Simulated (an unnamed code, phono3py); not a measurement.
# BAs (F-43m): solver, mesh and scattering choices in phono3py, part 3 of 5

The second- and third-order constants of BAs come from an earlier supercell run; what does phono3py make of them?

Measurements to reproduce:
- thermal conductivity 1160 W/m/K near room temperature (given in “Boron isotope effect on the thermal conductivity of boron arsenide single crystals”, 2019, arxiv:1910.02152)
- thermal conductivity 1000 W/m/K near room temperature (given in “Thermal expansion coefficient and lattice anharmonicity of cubic boron arsenide”, 2019, arxiv:1903.01668)

phono3py 4.10.0; DFT LDA, scalar-relativistic, plane waves, PAW; phono3py on the unnamed code's force constants.

So far, κ at 300 K (W/m/K): step 2 (relaxation-time solution) 1477; step 9 (q-mesh of the transport sums 21×21×21) 1483; step 10 (q-mesh of the transport sums 27×27×27) 1475; step 12 (boundary mean free path 1 micrometre) 606; step 13 (boundary mean free path 100 micrometre) 1450.

### 14. Direct solution of the linearised equation, third order supercell 3×3×3, supercell 6×6×6

Solving the linearised equation directly keeps the heat that normal processes pass on between modes; it is dearer, so the mesh may be smaller.

File phono3py.yaml:

```yaml
phono3py:
  version: "4.10.0"
  frequency_unit_conversion_factor: 15.633302
  symmetry_tolerance: 1.00000e-05

physical_unit:
  atomic_mass: "AMU"
  length: "angstrom"

space_group:
  type: "F-43m"
  number: 216
  Hall_symbol: "F -4 2 3"

primitive_matrix:
- [  1.000000000000000,  0.000000000000000,  0.000000000000000 ]
- [  0.000000000000000,  1.000000000000000,  0.000000000000000 ]
- [  0.000000000000000,  0.000000000000000,  1.000000000000000 ]

supercell_matrix:
- [   3,   0,   0 ]
- [   0,   3,   0 ]
- [   0,   0,   3 ]

# [primitive_cell block left out]
unit_cell:
  lattice:
  - [     0.000000000000000,     2.366041778300000,     2.366041778300000 ] # a
  - [     2.366041778300000,     0.000000000000000,     2.366041778300000 ] # b
  - [     2.366041778300000,     2.366041778300000,     0.000000000000000 ] # c
  points:
  - symbol: B # 1
    coordinates: [  0.000000000000000,  0.000000000000000,  0.000000000000000 ]
    mass: 10.810000
    reduced_to: 1
  - symbol: As # 2
    coordinates: [  0.250000000000000,  0.250000000000000,  0.250000000000000 ]
    mass: 74.921595
    reduced_to: 2

# [supercell block left out]
phonon_supercell_matrix:
- [   6,   0,   0 ]
- [   0,   6,   0 ]
- [   0,   0,   6 ]

# [phonon_primitive_cell block left out]
# [phonon_supercell block left out]
nac:
  born_effective_charge:
  - # 1 (B)
    - [ -0.539379002098638,  0.000000000000000,  0.000000000000000 ]
    - [  0.000000000000000, -0.539379002098638,  0.000000000000000 ]
    - [  0.000000000000000,  0.000000000000000, -0.539379002098638 ]
  - # 2 (As)
    - [  0.539379002098638,  0.000000000000000,  0.000000000000000 ]
    - [  0.000000000000000,  0.539379002098638,  0.000000000000000 ]
    - [  0.000000000000000,  0.000000000000000,  0.539379002098638 ]
  dielectric_constant:
    - [  9.661641836178292,  0.000000000000000,  0.000000000000000 ]
    - [  0.000000000000000,  9.661641836178294,  0.000000000000000 ]
    - [  0.000000000000000,  0.000000000000000,  9.661641836178294 ]
  unit_conversion_factor: 14.399645
```

The run is started by

```console
> phono3py phono3py.yaml --mesh 19 19 19 --lbte --isotope --ts 100 300 600
```

What it wrote:

```text
[banner, memory and clock lines left out]
Rust backend (phonors) using rayon (8 threads).
Running in phono3py.load mode.
Spglib version 2.8.0
----------------------------- General settings -----------------------------
Run mode: conductivity-LBTE
HDF5 data compression filter: gzip
Crystal structure was read from "phono3py.yaml".
Supercell (dim): [3 3 3]
Phonon supercell (dim-fc2): [6 6 6]
Primitive matrix:
  [1. 0. 0.]
  [0. 1. 0.]
  [0. 0. 1.]
Spacegroup: F-43m (216)
Use -v option to watch primitive cell, unit cell, and supercell structures.
NAC parameters were read from "phono3py.yaml".
fc3 was read from "fc3.hdf5".
fc2 was read from "fc2.hdf5".
----------------------------- Force constants ------------------------------
Max drift of fc3: 0.00000000 (zzz) 0.00000000 (zzz) 0.00000000 (zzz)
Max drift of fc2: 0.00000000 (yy) 0.00000000 (yy)
--------------------------- Calculation settings ---------------------------
Non-analytical term correction (NAC): True
NAC unit conversion factor:  14.39964
BZ integration: Tetrahedron-method
Temperatures: 100.0  300.0  600.0
Cutoff frequency: 0.01
Mesh sampling: [ 19 19 19 ]
Generating grid system ... [ 19 19 19 ]
fc3-r2q-transformation over three atoms: True
--------------------------- Phonon calculations ----------------------------
  PRB 50, 13035(R) (1994), PRB 55, 10355 (1997)
  G-cutoff distance: 1.39, Number of G-points: 307, Lambda: 0.45
Running harmonic phonon calculations...
------------------- Lattice thermal conductivity (LBTE) -------------------
Running heat capacity calculations...
Running velocity calculations...
Running isotope scattering calculations with tetrahedron method...
======================= Grid point 0 (1/220) =======================
q-point: ( 0.00  0.00  0.00)
Boundary mean free path (millimeter): 1000.000
Mass variance parameters: 1.35e-03 0.00e+00
Number of triplets: 220
Frequency     group velocity (x, y, z)     |gv|
   0.000   (   0.000    0.000    0.000)    0.000
   0.000   (   0.000    0.000    0.000)    0.000
   0.000   (   0.000    0.000    0.000)    0.000
  21.047   (   0.000    0.000   -0.000)    0.000
  21.047   (  -0.000    0.000    0.000)    0.000
  21.047   (   0.000    0.000    0.000)    0.000
======================= Grid point 1 (2/220) =======================
q-point: ( 0.05  0.00  0.00)
Boundary mean free path (millimeter): 1000.000
Mass variance parameters: 1.35e-03 0.00e+00
Number of triplets: 670
Frequency     group velocity (x, y, z)     |gv|
   0.891   ( -26.117   26.117   26.117)   45.236
   0.891   ( -26.117   26.117   26.117)   45.236
   1.556   ( -46.264   46.264   46.264)   80.132
  21.009   (   2.216   -2.216   -2.216)    3.839
  21.009   (   2.216   -2.216   -2.216)    3.839
  21.191   (  -0.996    0.996    0.996)    1.725
[217 grid points left out]
======================= Grid point 1647 (220/220) =======================
q-point: (-0.26  0.47  0.21)
Boundary mean free path (millimeter): 1000.000
Mass variance parameters: 1.35e-03 0.00e+00
Number of triplets: 1810
Frequency     group velocity (x, y, z)     |gv|
   6.724   (  10.594    4.238   -0.000)   11.410
   7.737   (  -3.805   18.283   -0.000)   18.674
   8.054   (   1.354  -19.765    0.000)   19.811
  18.905   (  -2.646   -1.299    0.000)    2.948
  19.262   (  -1.554    0.104    0.000)    1.557
  21.549   (   0.632   -1.178    0.000)    1.337
=================== End of collection of collisions ===================
- Collision matrix shape (1, 3, 220, 6, 3, 220, 6, 3)
- Averaging collision matrix elements by phonon degeneracy [0.089s]
- Making collision matrix symmetric (Rust) [0.012s]
========================== Warning ==========================
 Unexpected physical condition of ph-ph interaction calculation was found.
 g[j]=0.000000 at gp=0, band=6, freq=21.046833
Diagonalize by scipy.linalg.lapack.dsyev sum=3.2e+02 d=5.7e-14 [89.925s]
Pinv by ignoring 1026/3960 dims under abs(eig)<1.0e-08 (np.dot) [0.013s]
----------- Thermal conductivity (W/m-k) with tetrahedron method -----------
#  T(K)        xx         yy         zz         yz         xz         xy
  100.0    4067.200   4067.200   4067.200     -0.000      0.000      0.000
  (RTA)    2803.934   2803.934   2803.934     -0.000      0.000      0.000
========================== Warning ==========================
 Unexpected physical condition of ph-ph interaction calculation was found.
 g[j]=0.000000 at gp=0, band=6, freq=21.046833
Diagonalize by scipy.linalg.lapack.dsyev sum=3.3e+02 d=-5.7e-14 [72.627s]
Pinv by ignoring 1026/3960 dims under abs(eig)<1.0e-08 (np.dot) [0.012s]
#  T(K)        xx         yy         zz         yz         xz         xy
  300.0    2440.008   2440.008   2440.008     -0.000      0.000      0.000
  (RTA)    1485.662   1485.662   1485.662     -0.000      0.000      0.000
========================== Warning ==========================
 Unexpected physical condition of ph-ph interaction calculation was found.
 g[j]=0.000000 at gp=0, band=6, freq=21.046833
Diagonalize by scipy.linalg.lapack.dsyev sum=3.3e+02 d=-5.7e-14 [70.132s]
Pinv by ignoring 1026/3960 dims under abs(eig)<1.0e-08 (np.dot) [0.011s]
#  T(K)        xx         yy         zz         yz         xz         xy
  600.0    1426.892   1426.892   1426.892     -0.000      0.000      0.000
  (RTA)     833.334    833.334    833.334     -0.000      0.000      0.000
Thermal conductivity related properties were written into
"kappa-m191919.hdf5".
Eigenvalues of collision matrix were written into "coleigs-m191919.hdf5"
Summary of calculation was written in "phono3py.yaml".
```

Wall time 4.5 min (8 threads of Arm Neoverse V1, shared host); peak memory 0.5 GiB; 7.5 min of CPU time.

Numbers from this step:

| Quantity | Value |
| --- | --- |
| κ at 300 K | 2440 W/m/K |
| κ xx, yy, zz at 300 K | 2440, 2440, 2440 W/m/K |

W/m/K. Kappa, by row:

```tsv
T (K)	xx	yy	zz	yz	xz	xy	RTA mean
100	4067	4067	4067	0	0	0	2804
300	2440	2440	2440	0	0	0	1486
600	1427	1427	1427	0	0	0	833.3
```

On this mesh the direct solution gives 2440 W/(m K) at 300 K; the base run used another mesh, so the two can't be set side by side.

For the κ at 300 K, step 2 gave 1477 W/m/K; this run, with q-mesh of the transport sums 19×19×19 and solver LBTE, gives 2440 W/m/K (+65 %).

### 15. Adding coherences, third order supercell 3×3×3, supercell 6×6×6

Close branches can carry heat by tunnelling between them, which the particle picture leaves out.

phono3py.yaml is that of step 14.

The run is started by

```console
> phono3py phono3py.yaml --mesh 23 23 23 --br --isotope --tt smm19 --ts 100 150 200 300 400 500 600 800
```

What it wrote:

```text
[banner, memory and clock lines left out]
Rust backend (phonors) using rayon (8 threads).
Running in phono3py.load mode.
Spglib version 2.8.0
----------------------------- General settings -----------------------------
Run mode: conductivity-RTA
HDF5 data compression filter: gzip
Crystal structure was read from "phono3py.yaml".
Supercell (dim): [3 3 3]
Phonon supercell (dim-fc2): [6 6 6]
Primitive matrix:
  [1. 0. 0.]
  [0. 1. 0.]
  [0. 0. 1.]
Spacegroup: F-43m (216)
Use -v option to watch primitive cell, unit cell, and supercell structures.
NAC parameters were read from "phono3py.yaml".
fc3 was read from "fc3.hdf5".
fc2 was read from "fc2.hdf5".
----------------------------- Force constants ------------------------------
Max drift of fc3: 0.00000000 (zzz) 0.00000000 (zzz) 0.00000000 (zzz)
Max drift of fc2: 0.00000000 (yy) 0.00000000 (yy)
--------------------------- Calculation settings ---------------------------
Non-analytical term correction (NAC): True
NAC unit conversion factor:  14.39964
BZ integration: Tetrahedron-method
Temperature:  100.0  150.0  200.0  300.0  400.0 ... 800.0
Cutoff frequency: 0.01
Mesh sampling: [ 23 23 23 ]
Generating grid system ... [ 23 23 23 ]
fc3-r2q-transformation over three atoms: True
Optional transport type: SMM19
--------------------------- Phonon calculations ----------------------------
  PRB 50, 13035(R) (1994), PRB 55, 10355 (1997)
  G-cutoff distance: 1.39, Number of G-points: 307, Lambda: 0.45
Running harmonic phonon calculations...
-------------------- Lattice thermal conductivity (RTA) --------------------
Running heat capacity calculations...
Running velocity calculations...
Running isotope scattering calculations with tetrahedron method...
======================= Grid point 0 (1/364) =======================
q-point: ( 0.00  0.00  0.00)
Boundary mean free path (millimeter): 1000.000
Mass variance parameters: 1.35e-03 0.00e+00
Number of triplets: 364
Frequency     group velocity (x, y, z)     |gv|
   0.000   (   0.000    0.000    0.000)    0.000
   0.000   (   0.000    0.000    0.000)    0.000
   0.000   (   0.000    0.000    0.000)    0.000
  21.047   (  -0.000    0.000   -0.000)    0.000
  21.047   (  -0.000    0.000    0.000)    0.000
  21.047   (   0.000    0.000    0.000)    0.000
======================= Grid point 1 (2/364) =======================
q-point: ( 0.04  0.00  0.00)
Boundary mean free path (millimeter): 1000.000
Mass variance parameters: 1.35e-03 0.00e+00
Number of triplets: 1156
Frequency     group velocity (x, y, z)     |gv|
   0.739   ( -26.397   26.397   26.397)   45.721
   0.739   ( -26.397   26.397   26.397)   45.721
   1.287   ( -46.446   46.446   46.446)   80.447
  21.021   (   1.862   -1.862   -1.862)    3.225
  21.021   (   1.862   -1.862   -1.862)    3.225
  21.185   (  -0.861    0.861    0.861)    1.492
[361 grid points left out]
======================= Grid point 2943 (364/364) =======================
q-point: (-0.26  0.48  0.22)
Boundary mean free path (millimeter): 1000.000
Mass variance parameters: 1.35e-03 0.00e+00
Number of triplets: 3180
Frequency     group velocity (x, y, z)     |gv|
   6.746   (   8.706    3.246   -0.000)    9.292
   7.748   (  -2.874   17.646   -0.000)   17.879
   8.038   (   0.957  -18.561    0.000)   18.586
  18.899   (  -2.222   -1.108    0.000)    2.483
  19.259   (  -1.283    0.089    0.000)    1.286
  21.549   (   0.539   -0.959    0.000)    1.100
=================== End of collection of collisions ===================
----------- Thermal conductivity (W/m-k) with tetrahedron method -----------
#          T(K)        xx         yy         zz         yz         xz         xy
K_intra   100.0    2842.109   2842.109   2842.109     -0.000      0.000      0.000
K_intra   150.0    2350.280   2350.280   2350.280     -0.000      0.000      0.000
K_intra   200.0    1977.379   1977.379   1977.379     -0.000      0.000      0.000
K_intra   300.0    1477.392   1477.392   1477.392     -0.000      0.000      0.000
K_intra   400.0    1172.158   1172.158   1172.158     -0.000      0.000      0.000
K_intra   500.0     969.628    969.628    969.628     -0.000      0.000      0.000
K_intra   600.0     826.153    826.153    826.153     -0.000      0.000      0.000
K_intra   800.0     636.986    636.986    636.986     -0.000      0.000      0.000

K_inter   100.0       4.415      4.415      4.415      0.000      0.000     -0.000
K_inter   150.0       2.133      2.133      2.133      0.000      0.000     -0.000
K_inter   200.0       1.326      1.326      1.326      0.000      0.000     -0.000
K_inter   300.0       0.730      0.730      0.730      0.000      0.000     -0.000
K_inter   400.0       0.515      0.515      0.515     -0.000      0.000      0.000
K_inter   500.0       0.410      0.410      0.410     -0.000      0.000      0.000
K_inter   600.0       0.349      0.349      0.349     -0.000      0.000      0.000
K_inter   800.0       0.280      0.280      0.280     -0.000      0.000      0.000

K_TOT     100.0    2846.524   2846.524   2846.524     -0.000      0.000      0.000
K_TOT     150.0    2352.413   2352.413   2352.413     -0.000      0.000      0.000
K_TOT     200.0    1978.706   1978.706   1978.706     -0.000      0.000      0.000
K_TOT     300.0    1478.122   1478.122   1478.122     -0.000      0.000      0.000
K_TOT     400.0    1172.673   1172.673   1172.673     -0.000      0.000      0.000
K_TOT     500.0     970.038    970.038    970.038     -0.000      0.000      0.000
K_TOT     600.0     826.502    826.502    826.502     -0.000      0.000      0.000
K_TOT     800.0     637.266    637.266    637.266     -0.000      0.000      0.000

Thermal conductivity related properties were written into
"kappa-m232323.hdf5".
Summary of calculation was written in "phono3py.yaml".
```

Elapsed: 77 s, on 8 threads; peak memory 0.31 GiB; 9.3 min of CPU time.

This step gave:

```yaml
kappa_at_300_k: 1478 W/m/K
kappa_xx_yy_zz_at_300_k: 1478, 1478, 1478 W/m/K
```

W/m/K. Kappa, by row:

```tsv
T (K)	xx	yy	zz	yz	xz	xy	intra mean	inter mean
100	2847	2847	2847	0	0	0	2842	4.415
150	2352	2352	2352	0	0	0	2350	2.133
200	1979	1979	1979	0	0	0	1977	1.326
300	1478	1478	1478	0	0	0	1477	0.7298
400	1173	1173	1173	0	0	0	1172	0.515
500	970	970	970	0	0	0	969.6	0.4103
600	826.5	826.5	826.5	0	0	0	826.2	0.3491
800	637.3	637.3	637.3	0	0	0	637	0.2801
```

κ at 300 K goes from 1477 in the base run to 1478 W/(m K).

### 16. Gaussian smearing, third order supercell 3×3×3, supercell 6×6×6

A Gaussian replaces the tetrahedron method for energy conservation; its width must match the mesh.

phono3py.yaml is that of step 15.

The run is started by

```console
> phono3py phono3py.yaml --mesh 23 23 23 --br --isotope --sigma 0.03 --ts 100 300 600
```

What it wrote:

```text
[banner, memory and clock lines left out]
Rust backend (phonors) using rayon (8 threads).
Running in phono3py.load mode.
Spglib version 2.8.0
----------------------------- General settings -----------------------------
Run mode: conductivity-RTA
HDF5 data compression filter: gzip
Crystal structure was read from "phono3py.yaml".
Supercell (dim): [3 3 3]
Phonon supercell (dim-fc2): [6 6 6]
Primitive matrix:
  [1. 0. 0.]
  [0. 1. 0.]
  [0. 0. 1.]
Spacegroup: F-43m (216)
Use -v option to watch primitive cell, unit cell, and supercell structures.
NAC parameters were read from "phono3py.yaml".
fc3 was read from "fc3.hdf5".
fc2 was read from "fc2.hdf5".
----------------------------- Force constants ------------------------------
Max drift of fc3: 0.00000000 (zzz) 0.00000000 (zzz) 0.00000000 (zzz)
Max drift of fc2: 0.00000000 (yy) 0.00000000 (yy)
--------------------------- Calculation settings ---------------------------
Non-analytical term correction (NAC): True
NAC unit conversion factor:  14.39964
BZ integration: Smearing=0.03
Temperature:  100.0  300.0  600.0
Cutoff frequency: 0.01
Mesh sampling: [ 23 23 23 ]
Generating grid system ... [ 23 23 23 ]
fc3-r2q-transformation over three atoms: True
--------------------------- Phonon calculations ----------------------------
  PRB 50, 13035(R) (1994), PRB 55, 10355 (1997)
  G-cutoff distance: 1.39, Number of G-points: 307, Lambda: 0.45
Running harmonic phonon calculations...
-------------------- Lattice thermal conductivity (RTA) --------------------
Running heat capacity calculations...
Running velocity calculations...
Running isotope scattering calculations sigma=0.03...
======================= Grid point 0 (1/364) =======================
q-point: ( 0.00  0.00  0.00)
Boundary mean free path (millimeter): 1000.000
Mass variance parameters: 1.35e-03 0.00e+00
Number of triplets: 364
Frequency     group velocity (x, y, z)     |gv|
   0.000   (   0.000    0.000    0.000)    0.000
   0.000   (   0.000    0.000    0.000)    0.000
   0.000   (   0.000    0.000    0.000)    0.000
  21.047   (   0.000    0.000   -0.000)    0.000
  21.047   (  -0.000    0.000    0.000)    0.000
  21.047   (   0.000    0.000    0.000)    0.000
======================= Grid point 1 (2/364) =======================
q-point: ( 0.04  0.00  0.00)
Boundary mean free path (millimeter): 1000.000
Mass variance parameters: 1.35e-03 0.00e+00
Number of triplets: 1156
Frequency     group velocity (x, y, z)     |gv|
   0.739   ( -26.397   26.397   26.397)   45.721
   0.739   ( -26.397   26.397   26.397)   45.721
   1.287   ( -46.446   46.446   46.446)   80.447
  21.021   (   1.862   -1.862   -1.862)    3.225
  21.021   (   1.862   -1.862   -1.862)    3.225
  21.185   (  -0.861    0.861    0.861)    1.492
[361 grid points left out]
======================= Grid point 2943 (364/364) =======================
q-point: (-0.26  0.48  0.22)
Boundary mean free path (millimeter): 1000.000
Mass variance parameters: 1.35e-03 0.00e+00
Number of triplets: 3180
Frequency     group velocity (x, y, z)     |gv|
   6.746   (   8.706    3.246   -0.000)    9.292
   7.748   (  -2.874   17.646   -0.000)   17.879
   8.038   (   0.957  -18.561    0.000)   18.586
  18.899   (  -2.222   -1.108    0.000)    2.483
  19.259   (  -1.283    0.089    0.000)    1.286
  21.549   (   0.539   -0.959    0.000)    1.100
=================== End of collection of collisions ===================
----------- Thermal conductivity (W/m-k) for sigma=0.03 -----------
#  T(K)        xx         yy         zz         yz         xz         xy
  100.0    2757.502   2757.502   2757.502     -0.000      0.000      0.000
  300.0    1465.488   1465.488   1465.488     -0.000      0.000      0.000
  600.0     824.543    824.543    824.543     -0.000      0.000      0.000

Thermal conductivity related properties and sigma 0.03
were written into "kappa-m232323-s0.03.hdf5".
Summary of calculation was written in "phono3py.yaml".
```

Wall time 70 s (8 threads); peak memory 0.31 GiB; 8.5 min of CPU time.

This step gave:

| Quantity | Value |
| --- | --- |
| κ at 300 K | 1465 W/m/K |
| κ xx, yy, zz at 300 K | 1465, 1465, 1465 W/m/K |

W/m/K. Kappa, by row:

```tsv
T (K)	xx	yy	zz	yz	xz	xy
100	2758	2758	2758	0	0	0
300	1465	1465	1465	0	0	0
600	824.5	824.5	824.5	0	0	0
```

With a width of 0.03 THz κ at 300 K is 1465 W/(m K), -0.8 % from the tetrahedron value.

[end of part 3 of 5]

[Logs are printed without paths, hosts, clocks, repeated set-up lines and the standing remarks that a program may print on its own settings, such as how far it seeks lower states.]

[Hosts, paths, dates, database ids (printed as entryN), source tags and the programs' standing remarks are cut or masked in the printed files.]

[A step with changed settings may run another functional than the one named; its input shows which.]

[Pressures of single members of a volume series are the stress at the run's cutoff; with an incomplete basis they can lie off −dE/dV of the same runs, and they are not shown converged.]
